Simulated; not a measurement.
# Bands by layer and vacuum level of bilayer HfNCl

How far below the vacuum do the levels of bilayer HfNCl lie, and where along the normal do they sit?

Main program and level: unnamed code; DFT, PBEsol, plane-wave PAW, default files, scalar-relativistic, in the first sound run; inputs show where later runs differ.

Most raw output is cut from this account.

### 1. Set-up

Symmetry: R-3m, No. 166, trigonal system. Conventional cell: a = 3.565 Å, b = 3.565 Å, c = 28.569 Å, α = 90.00°, β = 90.00°, γ = 120.00°. Nearest to Hf lie 4 N at 2.11 to 2.15 Å and 3 Cl at 2.74 Å. Nearest to Cl lie 3 Hf at 2.74 Å. N has 4 Hf at 2.11 to 2.15 Å nearest. Farther neighbours and most contacts between anions are not listed.

### 2. The crystal that the slab is cut from

The crystal itself, as given and without relaxation, is the reference for what the surface changes.

input.yaml

```yaml
crystal:
  lattice:
    - [1.7822934483, 1.0290076021, 9.5231578063]
    - [-1.7822934483, 1.0290076021, 9.5231578063]
    - [0.0, -2.0580152043, 9.5231578063]
  atoms:
    - { symbol: Hf, position: [0.12123653, 0.12123653, 0.12123653] }
    - { symbol: Hf, position: [0.87876347, 0.87876347, 0.87876347] }
    - { symbol: Cl, position: [0.39140145, 0.39140145, 0.39140145] }
    - { symbol: Cl, position: [0.60859855, 0.60859855, 0.60859855] }
    - { symbol: "N", position: [0.19655846, 0.19655846, 0.19655846] }
    - { symbol: "N", position: [0.80344154, 0.80344154, 0.80344154] }
kpoints:
  mp_grid: { grid: [8, 8, 8] }
scf:
  occupations: { method: fermi_dirac, width: 0.02 }
  n_extra_bands: 4
hamiltonian:
  xc: pbesol
  pseudopotentials: { kind: paw }
output:
  forces: true
  stress: true
```

Launch:

```bash
dft run input.yaml --threads 4 --pin off --max-ram 14336MiB --backend cpu --events-out ev --progress --plain --runs-dir out
```

It took 4.5 s on 4 threads of Arm Neoverse V2, shared host; peak memory 0.58 GiB.

This step gave:

| Property | Result |
| --- | --- |
| free energy | -34086.1123 eV |
| Fermi energy | 11.30 eV |
| gap by band count | 2.282 eV |
| symmetry operations | 12 |
| pressure | -0.9386 GPa |

Forces of up to 0.15 eV/Å remain, so this geometry is not at rest at this level.

### 3. Relaxing the atoms

System of this step: HfNCl. The cell holds 12 atoms: 4 Cl, 4 Hf and 4 N. Its edges and angles: a = 3.565 Å, b = 3.565 Å, c = 30.728 Å, α = 90.0°, β = 90.0°, γ = 120.0°. It derives from HfNCl. How the cell was made: sheets cut from a layered crystal; 2 sheets. Regions: L1, 1 atom (1 Cl); L2, 2 atoms (1 N and 1 Hf); L3, 2 atoms (1 Hf and 1 N); mid, 2 atoms (2 Cl); rest, 5 atoms (2 Hf, 2 N and 1 Cl). Vacuum lies along c.

The cut or typed positions aren't at rest, and spectra shift with geometry, so the relaxation comes first. A dispersion term is on, which sets the spacing of the sheets.

input.yaml

```yaml
crystal:
  lattice:
    - [3.564586897, 0.0, 0.0]
    - [-1.782293448, 3.087022806, 0.0]
    - [0.0, 0.0, 30.7283645814]
  atoms:
    - { symbol: Cl, position: [0.0, 0.0, 0.755925833] }
    - { symbol: Hf, position: [0.333333333, 0.666666667, 0.69719546] }
    - { symbol: "N", position: [0.666666667, 0.333333333, 0.682748798] }
    - { symbol: "N", position: [0.333333333, 0.666666667, 0.627165443] }
    - { symbol: Hf, position: [0.666666667, 0.333333333, 0.612718782] }
    - { symbol: Cl, position: [0.0, 0.0, 0.553988409] }
    - { symbol: Cl, position: [0.333333333, 0.666666667, 0.446011591] }
    - { symbol: Hf, position: [0.666666667, 0.333333333, 0.387281218] }
    - { symbol: "N", position: [0.0, 0.0, 0.372834557] }
    - { symbol: "N", position: [0.666666667, 0.333333333, 0.317251202] }
    - { symbol: Hf, position: [0.0, 0.0, 0.30280454] }
    - { symbol: Cl, position: [0.333333333, 0.666666667, 0.244074167] }
kpoints:
  mp_grid: { grid: [6, 6, 1] }
scf:
  occupations: { method: fermi_dirac, width: 0.02 }
  n_extra_bands: 11
hamiltonian:
  xc: pbesol
  pseudopotentials: { kind: paw }
  dispersion: d3bj
output:
  forces: true
  write_potential: true
  volumetric_format: []
relax:
  f_tol: 0.03
  max_steps: 45
```

Wall time 13 s (4 threads); peak memory 1 GiB; 50 s of CPU time.

Relaxation path:

```
step  energy less that of the first step (eV)  largest force component (eV/Å)
   1                                   0.0000                          0.1995
   2                                  -0.0266                          0.2319
   3                                  -0.0602                          0.1089
   4                                  -0.0617                          0.0188
   5                                  -0.0617                          0.0188
```

Forces are held to the 12 operations that the run works with; a distortion that breaks them can't arise in this run.

The atoms that moved most (Å):

```
atom     dx     dy      dz  length
Cl12  0.000  0.000   0.342   0.342
 Cl1  0.000  0.000  -0.342   0.342
Hf11  0.000  0.000   0.318   0.318
 Hf2  0.000  0.000  -0.318   0.318
  N3  0.000  0.000  -0.310   0.310
 N10  0.000  0.000   0.310   0.310
  N4  0.000  0.000  -0.306   0.306
  N9  0.000  0.000   0.306   0.306
```

A gap read on the k-mesh alone can miss the band edges.

Numbers from this step:

```yaml
free_energy: -68174.8850 eV
fermi_energy: 4.907 eV
gap_on_the_k_mesh: 2.205 eV
ionisation_potential_upper_face: 6.56 eV
upper_vacuum_level_less_the_lowest_empty_level_kohn_sham_affinity: 4.356 eV
ionisation_potential_lower_face: 6.56 eV
```

The relaxation ends 5.1 meV an atom lower, with a largest force component of 0.019 eV/Å.

### 4. Layer-resolved bands, DOS and potential

The main run: bands along the zone's path, each state's share in the top and middle regions, the DOS and the planar potential.

input.yaml

```yaml
crystal:
  lattice:
    - [3.5645868965, -3.0e-10, 0.0]
    - [-1.782293448, 3.0870228065, 0.0]
    - [0.0, 0.0, 30.7283645814]
  atoms:
    - { symbol: Cl, position: [0.0, 0.0, 0.7447945795] }
    - { symbol: Hf, position: [0.3333333333, 0.6666666667, 0.6868394016] }
    - { symbol: "N", position: [0.6666666667, 0.3333333333, 0.6726548718] }
    - { symbol: "N", position: [0.3333333333, 0.6666666667, 0.617208587] }
    - { symbol: Hf, position: [0.6666666667, 0.3333333333, 0.6030409667] }
    - { symbol: Cl, position: [0.0, 0.0, 0.5454709503] }
    - { symbol: Cl, position: [0.3333333333, 0.6666666667, 0.4545290497] }
    - { symbol: Hf, position: [0.6666666667, 0.3333333333, 0.3969590333] }
    - { symbol: "N", position: [0.0, 0.0, 0.382791413] }
    - { symbol: "N", position: [0.6666666667, 0.3333333333, 0.3273451282] }
    - { symbol: Hf, position: [0.0, 0.0, 0.3131605984] }
    - { symbol: Cl, position: [0.3333333333, 0.6666666667, 0.2552054205] }
kpoints:
  mp_grid: { grid: [12, 12, 1] }
scf:
  occupations: { method: fermi_dirac, width: 0.02 }
  n_extra_bands: 12
hamiltonian:
  xc: pbesol
  pseudopotentials: { kind: paw }
output:
  forces: true
  write_potential: true
  volumetric_format: []
  dos:
    projected: true
    de: 0.05
    e_range: [-30, 12]
    method: { smearing: { sigma: 0.12, scheme: gaussian } }
  eigenstates:
    kpoints:
      - [0.33333333, 0.33333333, 0.0]
      - [0.3125, 0.3125, 0.0]
      - [0.29166667, 0.29166667, 0.0]
      - [0.27083333, 0.27083333, 0.0]
      - [0.25, 0.25, 0.0]
      - [0.22916667, 0.22916667, 0.0]
      # [... 30 more points ...]
      - [0.375, 0.25, 0.0]
      - [0.35416667, 0.29166667, 0.0]
    e_range: [-8.0, 6.0]
    unfold:
      supercell_matrix: [[1, 0, 0], [0, 1, 0], [0, 0, 1]]
      layers:
        axis: 3
        edges: [0.125032, 0.355068, 0.400136, 0.599864, 0.644931, 0.874967]
```

Wall time 24 s (4 threads); peak memory 1.4 GiB; 94 s of CPU time.

Numbers from this step:

| Item | Value |
| --- | --- |
| free energy | -68172.1843 eV |
| Fermi energy | 4.911 eV |
| zero of energy | valence-band maximum |
| share of occupied states in no projected shell | 0.0029 of the occupied states in the window |
| ionisation potential, upper face | 6.560 eV |
| upper vacuum level less the lowest empty level (Kohn–Sham affinity) | 4.355 eV |
| ionisation potential, lower face | 6.560 eV |

A(k,E), total over k along the path and E. Zero: valence-band maximum.

Ten even steps from '_' (0.0 eV⁻¹) to '@' (10.5 eV⁻¹), each cell a mean:
```
________::----++==--==**####++--..::------==--==**--________
____..--::::----==----::::::::----::==****==::::..::::..____
----::__..------==**##%%%%%%##****==::____::----..____::----
______::..______________________________________..--..______
::----______________________________________________::----::
____________________________________________________________
____________________________________________________________
____________________________________________________________
____________________________________________________________
----::..______..::----::--------::::________________..------
______::------..__________________..::--==++******++==..____
==----------::::..::==**%%##==------======----::::....::--==
::--++******%%%%%%##@@##++**@@@@##**====::........--==**==::
**++==--==------++**==--::::--======++**%%##++++****==--++**
....__..::--==**==..____....__..--##++--::==**####++==::....
####%%##**++====++************++++--++**++++++====**%%@@%%##
@@%%******%%@@%%**************##****##****++++**********%%@@
::--++**++====--====++######**====----==--==--==----====--::
++==--------------::..______..::----::..______________..--++
______________________________________..--::::..::::--..____
____________________________________________......__________
____________________________________________________________
```
Columns: k along the path (Å⁻¹) from 0 to 2.78; rows upwards: E (eV) from -6.61 to 4.70.

A(k,E), top over k along the path and E. Zero: valence-band maximum.

Ten even steps from '_' (0.01 eV⁻¹) to '@' (2.76 eV⁻¹), each cell a mean:
```
________::----++==--==******++--..::----------==++--________
____..--::::----==----::::::::----::==++++==::::__..::..____
----..__..--::--==++**####%%******==::____::--::..____::----
______::..______________________________________..--..______
::----______________________________________________::::::::
____________________________________________________________
____________________________________________________________
____________________________________________________________
____________________________________________________________
--::::..______..::----::--::::--::..________________..--::--
______::----::..__________________..::::--++******++==..____
==----------::....::==**%%%%==--------------::::::....::--==
::--++******%%@@%%##@@**--++%%@@%%##++++::::......::==++==::
**++==------::--++**--::::::--====--==**@@%%**++****==--++**
..______::--==**==..____....__..--**==::::--++##**====......
####%%##++====--==++****++****++==--==**++++======**%%@@%%##
@@##++**##%%%%##****************++******##**************##@@
..--++++======--==++**********++==----==--------------==--::
==----------::::::..__________..::::::..______________..--==
______________________________________..::::::....::::..____
____________________________________________......__________
____________________________________________________________
```
Columns: k along the path (Å⁻¹) from 0 to 2.78; rows upwards: E (eV) from -6.61 to 4.70.

A(k,E), middle over k along the path and E. Zero: valence-band maximum.

Ten even steps from '_' (0.01 eV⁻¹) to '@' (4.00 eV⁻¹), each cell a mean:
```
________..::::----::--==++++--::....::..::::::::--::________
______......::::::::::........::::..::----::....__....______
::....____....::::====++++++======--..____......______....::
______..__________________________________________..________
......________________________________________________......
____________________________________________________________
____________________________________________________________
____________________________________________________________
____________________________________________________________
______________....::::........::....________________________
________........____________________....::::::::::::..______
::::......::::::::::==++##**==--------::::........____....::
..::--======++******@@%%**%%@@%%**==::::....______..::--::..
----::::--::::--==##==--::::--====--==++##**++==++==--::----
______..::--==++==..____________--**++----==**##**==--..____
##%%####**++============----======--==------::::--++##@@%%##
%%##++++==**##++------------------==++++++====++++++++++**%%
..--==++==--::..::::::==++==--::::::::--==++========++==--..
++==--------::--::::..______..::::::::..______________..--++
______________________________________............::::..____
____________________________________________......__________
____________________________________________________________
```
Columns: k along the path (Å⁻¹) from 0 to 2.78; rows upwards: E (eV) from -6.61 to 4.70.

Peaks of A(k,E) at the labelled points: for each region the eleven nearest the zero at most, each over 6 % of that point's highest, and the highest may be left out; weight and spread sum the levels within three half widths or 0.3 eV, so near peaks share levels. Peaks of the spectral function, the first 40 of 97 rows:

```
point  weight on  E (eV)  A (1/eV)  weight near the peak  rms spread of levels (eV)
    K      total   -4.71     21.11                     4                      0.032
    K      total   -3.91     21.53                     6                      0.086
    K      total   -3.83     18.06                     6                      0.086
    K      total   -3.69     9.005                     6                      0.086
    K      total   -3.19     20.87                     4                      0.024
    K      total   -2.31     16.66                     4                      0.059
    K      total   -1.41     24.86                     4                      0.008
    K      total   -0.23     12.46                     2                          0
    K      total    2.21     12.47                     2                          0
    K      total    3.47     12.79                     2                          0
    K        top   -4.71      4.38                 0.904                      0.035
    K        top   -3.91     5.368                 1.531                      0.077
    K        top   -3.83     5.285                 1.531                      0.077
    K        top   -3.69     1.892                 1.531                      0.077
    K        top   -3.17     6.006                 1.076                      0.022
    K        top   -2.31     5.663                 0.998                      0.034
    K        top   -1.41     6.114                 0.993                      0.007
    K        top   -0.23     3.108                 0.499                          0
    K        top    2.21     3.114                   0.5                          0
    K        top    3.47       3.2                   0.5                          0
    K     middle   -4.71      8.87                 1.536                      0.024
    K     middle   -3.91     6.233                 1.953                      0.095
    K     middle   -3.83     5.528                 1.953                      0.095
    K     middle   -3.69     4.325                 1.953                      0.095
    K     middle   -3.21     9.287                 1.614                       0.02
    K     middle   -2.41     2.227                 0.854                      0.069
    K     middle   -2.25     3.047                 0.854                      0.069
    K     middle   -1.41     5.389                 0.855                      0.006
    K     middle   -0.23     0.871                 0.137                          0
    K     middle    2.21     1.935                  0.31                          0
    K     middle    3.47     2.697                 0.421                          0
    Γ      total   -3.85     8.005                     6                      0.102
    Γ      total   -3.51     26.29                     5                      0.054
    Γ      total   -3.39     9.846                     5                      0.054
    Γ      total   -2.53     6.625                     1                          0
    Γ      total   -2.07     6.665                     1                          0
    Γ      total   -1.51     18.72                     8                      0.061
    Γ      total   -1.39     31.85                     8                      0.061
    Γ      total   -0.21     6.835                     2                      0.104
    Γ      total   -0.01     6.698                     2                      0.104
```

The DOS has structure finer than the step of the table below, so its rows give means over 1 eV, whole bins alone (the curve runs from -17.1 to 4.47 eV). Peaks (eV: height): total -10.8: 222; Hf 4f -10.8: 221; Cl 3p -3.9: 7.74, -3.2: 8.76, -2.3: 7.23, -0.5: 1.64; N 2p -3.9: 5.48, -3.2: 4.11, -1.5: 4.72, -0.6: 6.16; Hf 5d -3.9: 3.52, -3.2: 3.65, 3.6: 7.11, 4.1: 5.69.

* holds the states left over by the projection beside any projected weight of its own. DOS against E, zero at the valence-band maximum; means over each step; 7 of 9 lines; values in states/eV/cell:

```
E (eV)    total    Hf 4f    Cl 3p     N 2p   Hf 5d     N 2s    Hf 6s
   -16  0.00501        0   1.0e-5   1.3e-5  1.3e-5   4.0e-4  0.00132
   -15     4.98  0.00734   0.0251   0.0179   0.209    0.120    0.456
   -14     3.26   0.0145   0.0113  0.00959   0.220    0.130   0.0884
   -13     6.69    0.426   0.0127   0.0340    1.15     4.14    0.439
   -12     1.07   0.0890  0.00198  0.00116   0.226    0.706  0.00553
   -11     55.5     54.8   0.0196    0.120   0.130    0.283   0.0395
   -10    0.545    0.494   9.8e-4  0.00150  0.0147   0.0290  0.00211
    -9        0        0        0        0       0        0        0
    -8        0        0        0        0       0        0        0
    -7        0        0        0        0       0        0        0
    -6    0.393  0.00106    0.100    0.137   0.106   3.8e-4   0.0434
    -5     4.12   0.0110     1.36     1.36   0.960   0.0201    0.301
    -4     12.8   0.0197     5.70     3.62    2.68    0.103    0.301
    -3     10.5   0.0199     5.80     2.34    1.94   0.0748    0.165
    -2     11.3   0.0390     6.08     3.57    1.28   0.0415   0.0892
    -1     6.93   0.0279     1.96     3.82   0.941   0.0107   0.0469
     0     2.00  0.00736    0.349     1.39   0.182  0.00287   0.0211
     1        0        0        0        0       0        0        0
     2    0.367   2.3e-4   0.0205   0.0453   0.291   1.7e-4  0.00356
     3     2.53  0.00157   0.0504    0.279    2.04   0.0111   0.0697
```

This run's widths, added to any smearing of the DOS itself: Gaussian 0.45 eV, Lorentzian 0.1 eV plus 0.03 an eV of depth. The intensity by binding energy, zero at the valence-band maximum; values in % of the maximum within 13 eV:

```
binding energy (eV)  21.2 eV  40.8 eV  900 eV  1486.7 eV  8047.8 eV
                 -1     1.03     1.27  0.0603     0.0636      0.123
                  0     12.7     19.6   0.142      0.166      0.606
                  1     44.5     62.8   0.414      0.534       2.44
                  2     82.7     75.4   0.932       1.13       4.40
                  3     77.5     64.6   0.981       1.26       5.82
                  4     96.3     95.4    1.17       1.56       8.05
                  5     31.1     35.3   0.545      0.700       3.51
                  6     4.29     5.16   0.351      0.374      0.795
                  7     1.04     1.52   0.498      0.505      0.637
                  8    0.555     1.31   0.904      0.910       1.02
                  9    0.355     1.99    2.20       2.21       2.34
                 10        -     8.42    12.6       12.6       12.8
                 11        -     48.9    83.2       83.2       83.2
                 12        -     12.9    5.71       5.79       7.34
                 13        -     33.1    2.69       2.97       8.69
                 14        -     12.9    1.36       1.72       10.4
                 15        -     12.6    1.20       1.68       13.8
                 16        -     1.91   0.361      0.418       1.84
                 17        -    0.796   0.217      0.236      0.689
```

(Part 1 of 3 ends here.)

[Logs are printed without paths, hosts, clocks, repeated set-up lines and the standing remarks that a program may print on its own settings, such as how far it seeks lower states.]

[Hosts, paths, dates, database ids (printed as entryN), source tags and the programs' standing remarks are cut or masked in the printed files.]

[Maps of the electrostatic potential energy from the program leave out the sawtooth potential of an applied field or a dipole correction, so their vacuum need not be flat; work functions include it.]
